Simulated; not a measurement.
# The substitutional impurity Ni_Al in Al2O3 (R-3c) at charge −2

One charge state (−2) of a substitutional impurity in Al2O3 (R-3c), run in a cell of 80 host atoms with 1 Al taken out and 1 Ni put in.

Main program and level: unnamed code; plane-wave PAW DFT, PBEsol; relaxation and single points of a defect supercell at fixed charge in a uniform background.

### Step 1. The starting structure

The cell holds 80 atoms: 31 Al, 1 Ni and 48 O. Cell: a = 10.278 Å, b = 10.278 Å, c = 10.278 Å, α = 55.3°, β = 55.3°, γ = 55.3°. It derives from Al2O3 (space group R-3c). Nearest the centre at fractional (0.426, 0.426, 0.426): Ni2 at 0.00 Å, O49 at 1.86 Å, O20 at 1.86 Å, O26 at 1.86 Å, O47 at 1.97 Å, O25 at 1.97 Å, O18 at 1.97 Å, Al1 at 2.66 Å. The cell carries charge −2.

Known beforehand: the electronic dielectric constant, (3.29, 3.29, 3.26), and the static one, (9.66, 9.66, 11.75), from a response run on this crystal (DFPT, PBEsol) at that run's own cell.

The cell's shortest repeat is 9.5 Å.

The run is spin-polarised, with the moment locked to 1 μB.

### Step 2. Geometry, PBEsol

Each atom starts 0.05 Å or so off its site in a random direction: a symmetric start keeps its symmetry, and would miss off-centre moves and Jahn–Teller distortions. Forces are taken at one point at (¼, ¼, ¼). The cell holds 2 electrons more than the neutral one, with a uniform background that keeps it neutral on the whole. The electron count is odd, so at least one spin is unpaired; this run locks the moment at 1 μB.

Contents of qm2_M1.relax/input.yaml:

```yaml
crystal:
  lattice:
    - [4.77330533, 2.75586912, 8.67524507]
    - [-4.77330533, 2.75586912, 8.67524507]
    - [0.0, -5.51173823, 8.67524507]
  atoms:
    - { symbol: Al, position: [0.3239766, 0.3239766, 0.3239766] }
    - { symbol: Ni, position: [0.4260234, 0.4260234, 0.4260234], spin: 1.0 }
    - { symbol: Al, position: [0.0739766, 0.0739766, 0.0739766] }
    - { symbol: Al, position: [0.1760234, 0.1760234, 0.1760234] }
    - { symbol: O, position: [0.22208415, 0.02791585, 0.375] }
    - { symbol: O, position: [0.47208415, 0.125, 0.27791585] }
    - { symbol: O, position: [0.02791585, 0.375, 0.22208415] }
    - { symbol: O, position: [0.375, 0.22208415, 0.02791585] }
    - { symbol: O, position: [0.125, 0.27791585, 0.47208415] }
    - { symbol: O, position: [0.27791585, 0.47208415, 0.125] }
    - { symbol: Al, position: [0.3239766, 0.3239766, 0.8239766] }
    - { symbol: Al, position: [0.4260234, 0.4260234, 0.9260234] }
    - { symbol: Al, position: [0.0739766, 0.0739766, 0.5739766] }
    - { symbol: Al, position: [0.1760234, 0.1760234, 0.6760234] }
    - { symbol: O, position: [0.22208415, 0.02791585, 0.875] }
    - { symbol: O, position: [0.47208415, 0.125, 0.77791585] }
    - { symbol: O, position: [0.02791585, 0.375, 0.72208415] }
    - { symbol: O, position: [0.375, 0.22208415, 0.52791585] }
    - { symbol: O, position: [0.125, 0.27791585, 0.97208415] }
    - { symbol: O, position: [0.27791585, 0.47208415, 0.625] }
    - { symbol: Al, position: [0.3239766, 0.8239766, 0.3239766] }
    - { symbol: Al, position: [0.4260234, 0.9260234, 0.4260234] }
    - { symbol: Al, position: [0.0739766, 0.5739766, 0.0739766] }
    - { symbol: Al, position: [0.1760234, 0.6760234, 0.1760234] }
    - { symbol: O, position: [0.22208415, 0.52791585, 0.375] }
    - { symbol: O, position: [0.47208415, 0.625, 0.27791585] }
    - { symbol: O, position: [0.02791585, 0.875, 0.22208415] }
    - { symbol: O, position: [0.375, 0.72208415, 0.02791585] }
    - { symbol: O, position: [0.125, 0.77791585, 0.47208415] }
    - { symbol: O, position: [0.27791585, 0.97208415, 0.125] }
    - { symbol: Al, position: [0.3239766, 0.8239766, 0.8239766] }
    - { symbol: Al, position: [0.4260234, 0.9260234, 0.9260234] }
    - { symbol: Al, position: [0.0739766, 0.5739766, 0.5739766] }
    - { symbol: Al, position: [0.1760234, 0.6760234, 0.6760234] }
    - { symbol: O, position: [0.22208415, 0.52791585, 0.875] }
    - { symbol: O, position: [0.47208415, 0.625, 0.77791585] }
    - { symbol: O, position: [0.02791585, 0.875, 0.72208415] }
    - { symbol: O, position: [0.375, 0.72208415, 0.52791585] }
    - { symbol: O, position: [0.125, 0.77791585, 0.97208415] }
    - { symbol: O, position: [0.27791585, 0.97208415, 0.625] }
    - { symbol: Al, position: [0.8239766, 0.3239766, 0.3239766] }
    - { symbol: Al, position: [0.9260234, 0.4260234, 0.4260234] }
    - { symbol: Al, position: [0.5739766, 0.0739766, 0.0739766] }
    - { symbol: Al, position: [0.6760234, 0.1760234, 0.1760234] }
    - { symbol: O, position: [0.72208415, 0.02791585, 0.375] }
    - { symbol: O, position: [0.97208415, 0.125, 0.27791585] }
    - { symbol: O, position: [0.52791585, 0.375, 0.22208415] }
    - { symbol: O, position: [0.875, 0.22208415, 0.02791585] }
    - { symbol: O, position: [0.625, 0.27791585, 0.47208415] }
    - { symbol: O, position: [0.77791585, 0.47208415, 0.125] }
    - { symbol: Al, position: [0.8239766, 0.3239766, 0.8239766] }
    - { symbol: Al, position: [0.9260234, 0.4260234, 0.9260234] }
    - { symbol: Al, position: [0.5739766, 0.0739766, 0.5739766] }
    - { symbol: Al, position: [0.6760234, 0.1760234, 0.6760234] }
    - { symbol: O, position: [0.72208415, 0.02791585, 0.875] }
    - { symbol: O, position: [0.97208415, 0.125, 0.77791585] }
    - { symbol: O, position: [0.52791585, 0.375, 0.72208415] }
    - { symbol: O, position: [0.875, 0.22208415, 0.52791585] }
    - { symbol: O, position: [0.625, 0.27791585, 0.97208415] }
    - { symbol: O, position: [0.77791585, 0.47208415, 0.625] }
    - { symbol: Al, position: [0.8239766, 0.8239766, 0.3239766] }
    - { symbol: Al, position: [0.9260234, 0.9260234, 0.4260234] }
    - { symbol: Al, position: [0.5739766, 0.5739766, 0.0739766] }
    - { symbol: Al, position: [0.6760234, 0.6760234, 0.1760234] }
    - { symbol: O, position: [0.72208415, 0.52791585, 0.375] }
    - { symbol: O, position: [0.97208415, 0.625, 0.27791585] }
    - { symbol: O, position: [0.52791585, 0.875, 0.22208415] }
    - { symbol: O, position: [0.875, 0.72208415, 0.02791585] }
    - { symbol: O, position: [0.625, 0.77791585, 0.47208415] }
    - { symbol: O, position: [0.77791585, 0.97208415, 0.125] }
    - { symbol: Al, position: [0.8239766, 0.8239766, 0.8239766] }
    - { symbol: Al, position: [0.9260234, 0.9260234, 0.9260234] }
    - { symbol: Al, position: [0.5739766, 0.5739766, 0.5739766] }
    - { symbol: Al, position: [0.6760234, 0.6760234, 0.6760234] }
    - { symbol: O, position: [0.72208415, 0.52791585, 0.875] }
    - { symbol: O, position: [0.97208415, 0.625, 0.77791585] }
    - { symbol: O, position: [0.52791585, 0.875, 0.72208415] }
    - { symbol: O, position: [0.875, 0.72208415, 0.52791585] }
    - { symbol: O, position: [0.625, 0.77791585, 0.97208415] }
    - { symbol: O, position: [0.77791585, 0.97208415, 0.625] }
  host:
    repeats: [2, 2, 2]
    atoms:
      - { symbol: Al, position: [0.6479532, 0.6479532, 0.6479532] }
      - { symbol: Al, position: [0.8520468, 0.8520468, 0.8520468] }
      # ... 8 more atoms of the perfect host
total_charge: -2
basis:
  ecutwfc: 420
  xc_grid: 2
hamiltonian:
  xc: pbesol
  pseudopotentials: { kind: paw, paw: { folder: soft_1 }, xc_functional: pbe }
kpoints:
  mp_grid: { grid: [1, 1, 1], shift: [0.25, 0.25, 0.25] }
magnetization:
  spin_polarized: true
  initial_magnetization: 1
  spin_locking: { lock_magnetization: hard }
scf:
  occupations: { method: fixed }
  max_iter: 80
output:
  forces: true
  charged_corrections:
    epsilon: [3.29, 3.29, 3.26]
    static_epsilon: [9.66, 9.66, 11.75]
    defect_position: [0.426023, 0.426023, 0.426023]
relax:
  f_tol: 0.02
  max_steps: 80
  random_displacement: { amplitude: 0.05, seed: 1788 }
checkpoint:
  write: "../qm2_M1.relax.run"
  compress: false
  write_wavefunctions: true
  write_every: 100000
```

Started as:

```
$ dft run input.yaml --threads 4 --pin off --max-ram 15073MiB --backend cpu --events-out ev --progress --plain --runs-dir out
```

Numbers of over 12 decimals in the logs are rounded to 6 here.

The program printed:

```text
[... repeated set-up lines and file paths are left out, and long positions are rounded to six places ...]
Engine: dft, aarch64-unknown-linux-gnu
Pseudopotentials: kind: paw
Pseudopotential: Al, paw, valence charge 3, recommended cutoff 420 eV (normal), soft_1/Al.paw
Pseudopotential: Ni, paw, valence charge 18, recommended cutoff 420 eV (normal), soft_1/Ni.paw
Pseudopotential: O, paw, valence charge 6, recommended cutoff 420 eV (normal), soft_1/O.paw
Functional definition: PBEsol
  exchange = pbesol_x
  correlation = pbesol_c
Crystal: 80 atoms, lattice volume = 684.717 Å³
Basis set: ecut = 420 eV, 13355 PW (Γ), exchange–correlation on 144×144×144 points (8 copies of the dense FFT grid, shifted against one another)
Bands: 281, of which v1, the nominal top of the filled ones, is band 201 counted from 1 (200 counted from 0)
Symmetry: 1 space group operations
k-points: 1
Non-local potential: Al, projectors of the file, l = 0: 2, l = 1: 2, l = 2: 1
Non-local potential: Ni, projectors of the file, l = 0: 3, l = 1: 2, l = 2: 3, l = 3: 1
Non-local potential: O, projectors of the file, l = 0: 2, l = 1: 2, l = 2: 1
PAW form: soft (Blöchl's): semilocal exchange-correlation on the pseudo side does not see the compensation charge
PAW frozen core: Al, regenerated for the run's functional, and the local potential with it (the file was generated under x = pbe(κ = 0.804, μ = 0.219515), c = pbe(β = 0.066725))
PAW frozen core: Ni, regenerated for the run's functional, and the local potential with it (the file was generated under x = pbe(κ = 0.804, μ = 0.219515), c = pbe(β = 0.066725))
PAW frozen core: O, regenerated for the run's functional, and the local potential with it (the file was generated under x = pbe(κ = 0.804, μ = 0.219515), c = pbe(β = 0.066725))
PAW one-centre angular grid: Al, 110 points (default); XC on 64 Gauss nodes
PAW one-centre angular grid: Ni, 590 points (default); XC on 64 Gauss nodes
PAW one-centre angular grid: O, 110 points (default); XC on 64 Gauss nodes
Initial density: superposition of atomic densities (chi_scale 0.1, normalization cell, long waves kept (reshape's long-wave potential 0.53 eV rms))
Starting moments: Σ|m| = 1 μB on 1 of 80 sites
Initial wavefunctions: pseudopotential atomic-orbital guess
Functional: x = pbesol(κ = 0.804, μ = 0.123457), c = pbesol(β = 0.046)
SCF iter   1: F=—  HF=-49125.681052 eV  |F-HF|=—  |Δ(HF+E_count)|=         —  Δρ=9.55e-2 (↑6.93e-2 ↓9.55e-2)  dr2=1.88e2  dr2_m=2.10e0  M=1.000 μB ∫|m|=1.042 μB  β_m=0.30  ethr=3.10e-3  ⟨swp⟩=6.0  Hψ=1697  notcnv=0  defer=156
preconditioner: auto → Resta (q_TF=auto, 2.496 Å⁻¹)  ε∞=3.4  [insulator: Δε(μ)=0.036 eV  Ē_g=18.193 eV  n_scr=174 (ndim 8)  ℏωp=28.1 eV  f_vac=0.000  ε∞_Penn≈3.4]
spin=Collinear: Resta preconditioning applied to the charge; magnetization (m = ρ↑ − ρ↓) channel mixes plain (no charge-response kernel on spin).
SCF iter   2: F=—  HF=-49087.938927 eV  |F-HF|=—  |Δ(HF+E_count)|=    3.77e1  Δρ=3.16e-2 (↑2.91e-2 ↓3.16e-2)  dr2=3.05e1  dr2_m=3.49e-1  M=1.000 μB ∫|m|=1.072 μB  β_m=0.36  ethr=3.10e-3  ⟨swp⟩=4.0  Hψ=1399  notcnv=0  defer=157
SCF iter   3: F=—  HF=-49080.127613 eV  |F-HF|=—  |Δ(HF+E_count)|=    7.81e0  Δρ=1.73e-2 (↑1.65e-2 ↓1.73e-2)  dr2=7.30e0  dr2_m=1.13e-1  M=1.000 μB ∫|m|=1.066 μB  β_m=0.45  ethr=3.10e-3  ⟨swp⟩=2.5  Hψ=986  notcnv=0  defer=157
SCF iter   4: F=—  HF=-49081.823745 eV  |F-HF|=—  |Δ(HF+E_count)|=    1.70e0  Δρ=4.27e-2 (↑4.09e-2 ↓4.27e-2)  dr2=4.15e1  dr2_m=3.33e-2  M=1.000 μB ∫|m|=1.088 μB  β_m=0.43  ethr=1.82e-3  ⟨swp⟩=4.0  Hψ=605  notcnv=0  defer=156  recentre
SCF iter   5: F=—  HF=-49079.576127 eV  |F-HF|=—  |Δ(HF+E_count)|=    2.25e0  Δρ=1.28e-2 (↑1.26e-2 ↓1.28e-2)  dr2=4.68e0  dr2_m=7.98e-2  M=1.000 μB ∫|m|=1.075 μB  β_m=0.44  ethr=1.82e-3  ⟨swp⟩=2.5  Hψ=597  notcnv=0  defer=157
SCF iter   6: F=—  HF=-49079.084450 eV  |F-HF|=—  |Δ(HF+E_count)|=   4.92e-1  Δρ=9.67e-3 (↑9.67e-3 ↓8.41e-3)  dr2=2.37e0  dr2_m=1.71e-2  M=1.000 μB ∫|m|=1.082 μB  β_m=0.48  ethr=1.17e-3  ⟨swp⟩=2.0  Hψ=589  notcnv=0  defer=157
SCF iter   7: F=—  HF=-49079.071524 eV  |F-HF|=—  |Δ(HF+E_count)|=   1.29e-2  Δρ=2.77e-2 (↑8.26e-3 ↓2.77e-2)  dr2=2.54e0  dr2_m=2.02e0  M=1.000 μB ∫|m|=2.829 μB  β_m=0.74  ethr=5.91e-4  ⟨swp⟩=1.5  Hψ=580  notcnv=0  defer=154  recentre
SCF iter   8: F=—  HF=-49079.015045 eV  |F-HF|=—  |Δ(HF+E_count)|=   5.65e-2  Δρ=2.66e-2 (↑8.36e-3 ↓2.66e-2)  dr2=2.06e0  dr2_m=1.89e0  M=1.000 μB ∫|m|=2.796 μB  β_m=0.87  ethr=5.91e-4  ⟨swp⟩=1.5  Hψ=413  notcnv=0  defer=153
SCF iter   9: F=—  HF=-49079.035097 eV  |F-HF|=—  |Δ(HF+E_count)|=   2.01e-2  Δρ=9.07e-3 (↑9.07e-3 ↓8.70e-3)  dr2=2.28e0  dr2_m=4.19e-3  M=1.000 μB ∫|m|=1.098 μB  β_m=0.54  ethr=5.14e-4  ⟨swp⟩=1.5  Hψ=579  notcnv=0  defer=153
SCF iter  10: F=—  HF=-49078.992972 eV  |F-HF|=—  |Δ(HF+E_count)|=   4.21e-2  Δρ=2.10e-2 (↑8.78e-3 ↓2.10e-2)  dr2=9.79e-1  dr2_m=1.39e0  M=1.000 μB ∫|m|=2.567 μB  β_m=0.32  ethr=5.14e-4  ⟨swp⟩=1.5  Hψ=413  notcnv=0  defer=151
SCF iter  11: F=—  HF=-49079.075998 eV  |F-HF|=—  |Δ(HF+E_count)|=   8.30e-2  Δρ=2.70e-2 (↑7.77e-3 ↓2.70e-2)  dr2=2.42e0  dr2_m=1.89e0  M=1.000 μB ∫|m|=2.834 μB  β_m=0.19  ethr=2.44e-4  ⟨swp⟩=1.5  Hψ=415  notcnv=0  defer=151
[...]
relax step   5: F+E_penalty+E_count = -49082.96684774 eV  Δ(F+E_penalty+E_count) = -3.552e-2 eV  max|allowed force component| = 1.646e-1 eV/Å  Δτ_max = 0.0646 Å  (23 SCF iters, dr2 threshold 7.58e-6 eV, accepted)
relax step   6: F+E_penalty+E_count = -49082.94972780 eV  Δ(F+E_penalty+E_count) = +1.712e-2 eV  max|allowed force component| = 4.443e-1 eV/Å  Δτ_max = 0.1318 Å  (9 SCF iters, dr2 threshold 5.61e-6 eV, rejected (line search))
relax step   7: F+E_penalty+E_count = -49082.98320049 eV  Δ(F+E_penalty+E_count) = -1.635e-2 eV  max|allowed force component| = 8.022e-2 eV/Å  Δτ_max = 0.0516 Å  (14 SCF iters, accepted)
relax step   8: F+E_penalty+E_count = -49082.88542900 eV  Δ(F+E_penalty+E_count) = +9.777e-2 eV  max|allowed force component| = 5.866e-1 eV/Å  Δτ_max = 0.1000 Å  (8 SCF iters, dr2 threshold 1.53e-6 eV, rejected (line search))
relax step   9: F+E_penalty+E_count = -49082.98598960 eV  Δ(F+E_penalty+E_count) = -2.789e-3 eV  max|allowed force component| = 3.247e-2 eV/Å  Δτ_max = 0.0139 Å  (12 SCF iters, accepted)
relax step  10: F+E_penalty+E_count = -49082.98634976 eV  Δ(F+E_penalty+E_count) = -3.602e-4 eV  max|allowed force component| = 2.815e-2 eV/Å  Δτ_max = 0.0075 Å  (9 SCF iters, accepted)
[...]
relax step  11: F+E_penalty+E_count = -49082.98649188 eV  Δ(F+E_penalty+E_count) = -1.421e-4 eV  max|allowed force component| = 1.001e-2 eV/Å  Δτ_max = 0.0022 Å  (7 SCF iters, accepted)
NSCF: frozen V_eff on 1 k-points
the band table was solved once a step of the walk had ended and its energy, with any forces and stress, was formed, with the checks that follow a solve (2761 applications of the Hamiltonian). They found nothing against the state; [...]
SCF converged after 7 iterations
Stability checked in part: among states of this total moment the steps that led to this state did not find it unstable. No probe was made; neither looks for a lower state of another moment (fixed_total_moment; see scf.lower_state_search)
Magnetization: 1.0000 μB (201.0000 up, 200.0000 down)
Absolute magnetization: 1.0945 μB (∫|ρ↑−ρ↓|, with the PAW one-centre terms)
Spin contamination: 0.0033 ħ² per cell (⟨S²⟩ above its minimum at these occupations)
Per-site moments (μB) at R_I (Å): [(-0.000124419, 0.770335), (0.845666, 0.799809), (-1.0989512763489137e-5, 0.766284), [... 77 left out ...]
Free energy (F): -49082.986492 eV
Harris-Foulkes:  -49082.986492 eV  (|F-HF|=5.24e-10)
Internal energy: -49082.986492 eV  (E = F + TS)
E sigma→0 (E₀):  -49082.986492 eV
Fermi energy:    12.996241 (↑ 12.425692, ↓ 12.996241) eV
--- Per-component energies (eV) ---
  E_band       = 114.559610
  E_kinetic    = 9446.008639
  E_local      = -20613.700140  (includes V_loc(G=0)·N_el)
  E_nonlocal   = 2722.240612
  E_hartree    = 8479.126568
  E_xc         = -4771.843237
  E_vxc        = -5552.354815  (∫ρ·V_xc dr)
  E_paw        = -23361.714060  (= ΣΔE_a)
  E_vpaw       = -2845.927098  (= ΣTr[D̂ρ^β])
  E_aug_tail   = 0.039140  (compensation charges beyond the density's cutoff)
  E_ewald      = -20985.628433
  E_core_change = 2.484420  (= ΣΔE_core)
  E_smearing   = -0.000000  (= −TS)
  E_closure    = 0.000000  (closes the sum)
  E_deformation_potential = -37.256543  (in the stress; not in F)
  Σ components = -49082.986492   (vs F -49082.986492, Δ=0.00e0)
--- Forces (eV/Å), atoms counted from 1 ---
  atom   1  Al     0.00073642     0.00116339     0.00194582
  atom   2  Ni    -0.00301777     0.00732235     0.00164941
  [... 15 atoms left out ...]
  atom  18  O     -0.00191786    -0.00189441    -0.00882934
  [... 1 atom left out ...]
  atom  20  O      0.00876121     0.00333295    -0.00013109
  [... 4 atoms left out ...]
  atom  25  O      0.00005525     0.00287676    -0.00351945
  atom  26  O     -0.00392775    -0.00020611    -0.00331992
  [... 20 atoms left out ...]
  atom  47  O     -0.00439375    -0.00558248     0.00766053
  [... 1 atom left out ...]
  atom  49  O     -0.00218427    -0.00598498    -0.00040437
  [... 3 atoms left out ...]
  atom  53  Al    -0.00699333    -0.00232493     0.00164997
  [... 9 atoms left out ...]
  atom  63  Al     0.00236955     0.00495804    -0.00510032
  [... 17 atoms left out ...]
  max |Σ_I F_I| component: 3.65e-5 eV/Å
--- Charged-cell corrections in eV (Makov–Payne, q = -2.000 e, ε = [9.660, 9.660, 11.750]) ---
  F (periodic)     = -49082.986492  (uncorrected; the corrections below are reported, never added to it)
  E_corr1          = +0.915199  (monopole, q²α_M/2ε̄L, of the cell on which ε is isotropic)
  F Makov-Payne    = -49082.071293  (F + E_corr1; no measured alignment; for a localised charge, not one spread in a band: unchecked)
  no potential alignment in this run, which stands beside a crystal: run the host's input off dft write-host-input, and read the two finished runs by dft place-levels (neither reads a slab, a wire or a sheet, whose cell leaves a vacuum)
--- Band table (eV) ---
  k-point 0 ↑: bands = ["-90.0312", "-51.6380", "-50.4658", "-49.8203", [... 273 left out ...] "20.6917", "20.7042", "20.7329", "20.7573"]
  k-point 0 ↓: bands = ["-88.9386", "-49.9767", "-49.5206", "-49.2495", [... 273 left out ...] "20.6938", "20.7110", "20.7406", "20.7643"]
--- Relaxed structure (11 steps of the walk, 9 accepted, 0 SCFs on fresh bases) ---
  F+E_penalty+E_count = -49082.98649188 eV   max|allowed force component| = 1.001e-2 eV/Å
  atoms:
    - { symbol: Al, position: [0.330606, 0.331710, 0.328307] }
    - { symbol: Ni, position: [0.437277, 0.431968, 0.445256] }
    [... 15 atoms left out ...]
    - { symbol: O, position: [0.373715, 0.212899, 0.532436] }
    [... 1 atom left out ...]
    - { symbol: O, position: [0.253091, 0.478193, 0.647656] }
    [... 4 atoms left out ...]
    - { symbol: O, position: [0.203534, 0.533441, 0.370894] }
    - { symbol: O, position: [0.476773, 0.639754, 0.264167] }
    [... 20 atoms left out ...]
    - { symbol: O, position: [0.532882, 0.372323, 0.203659] }
    [... 1 atom left out ...]
    - { symbol: O, position: [0.652407, 0.253220, 0.472601] }
    [... 3 atoms left out ...]
    - { symbol: Al, position: [0.572229, 0.081254, 0.568972] }
    [... 9 atoms left out ...]
    - { symbol: Al, position: [0.569168, 0.567838, 0.085209] }
    [... 17 atoms left out ...]
```

The job ended after 7.5 min (4 threads of Arm Neoverse V1, shared host; peak memory 2.4 GiB; 29 min of CPU time).

Step by step:

```tsv
step	energy less that of the first step (eV)	largest force component (eV/Å)
1	0.0000	3.3375
2	-2.0930	2.1796
3	-3.5994	0.6459
4	-3.7932	0.2938
5	-3.8287	0.1646
6	-3.8116	0.4443
7	-3.8451	0.0802
8	-3.7473	0.5866
9	-3.8479	0.0325
10	-3.8482	0.0281
11	-3.8484	0.0100
```

Relaxation steps 6, 8 were tried and not accepted.

The atoms that moved most (Å, from the sites as typed, ahead of the random displacement, the mean shift of all atoms taken out):

```tsv
atom	dx	dy	dz	length
Ni2	0.020	-0.060	0.318	0.324
O49	0.244	0.003	0.030	0.246
O20	-0.153	-0.178	0.036	0.237
O25	-0.120	-0.015	-0.147	0.190
O47	0.032	0.106	-0.138	0.177
Al1	-0.010	0.014	0.164	0.165
O26	-0.053	0.128	0.051	0.147
Al63	0.001	-0.094	0.004	0.094
```

The largest force component ends at 0.0100 eV/Å, within the tolerance of 0.02 eV/Å. The energy fell by 3.85 eV, counted from the randomly displaced start.

Neighbours of Ni2 at the end:

```tsv
atom	distance (Å)
O20	1.939
O26	1.948
O49	1.960
O18	2.239
O25	2.403
O47	2.404
Al53	2.764
Al33	2.785
Al1	2.811
Al63	2.838
```

(Part 1 of 2 ends here.)

[Logs are printed without paths, hosts, clocks, repeated set-up lines and the standing remarks that a program may print on its own settings, such as how far it seeks lower states.]

[Hosts, paths, dates, database ids (printed as entryN), source tags and the programs' standing remarks are cut or masked in the printed files.]

[A defect's name tells the site on which it was built; relaxed atoms can leave that site.]

[For some hosts the program warned that the k-mesh of the response run may be too coarse for force constants and the static dielectric constant; such warnings are not shown here.]
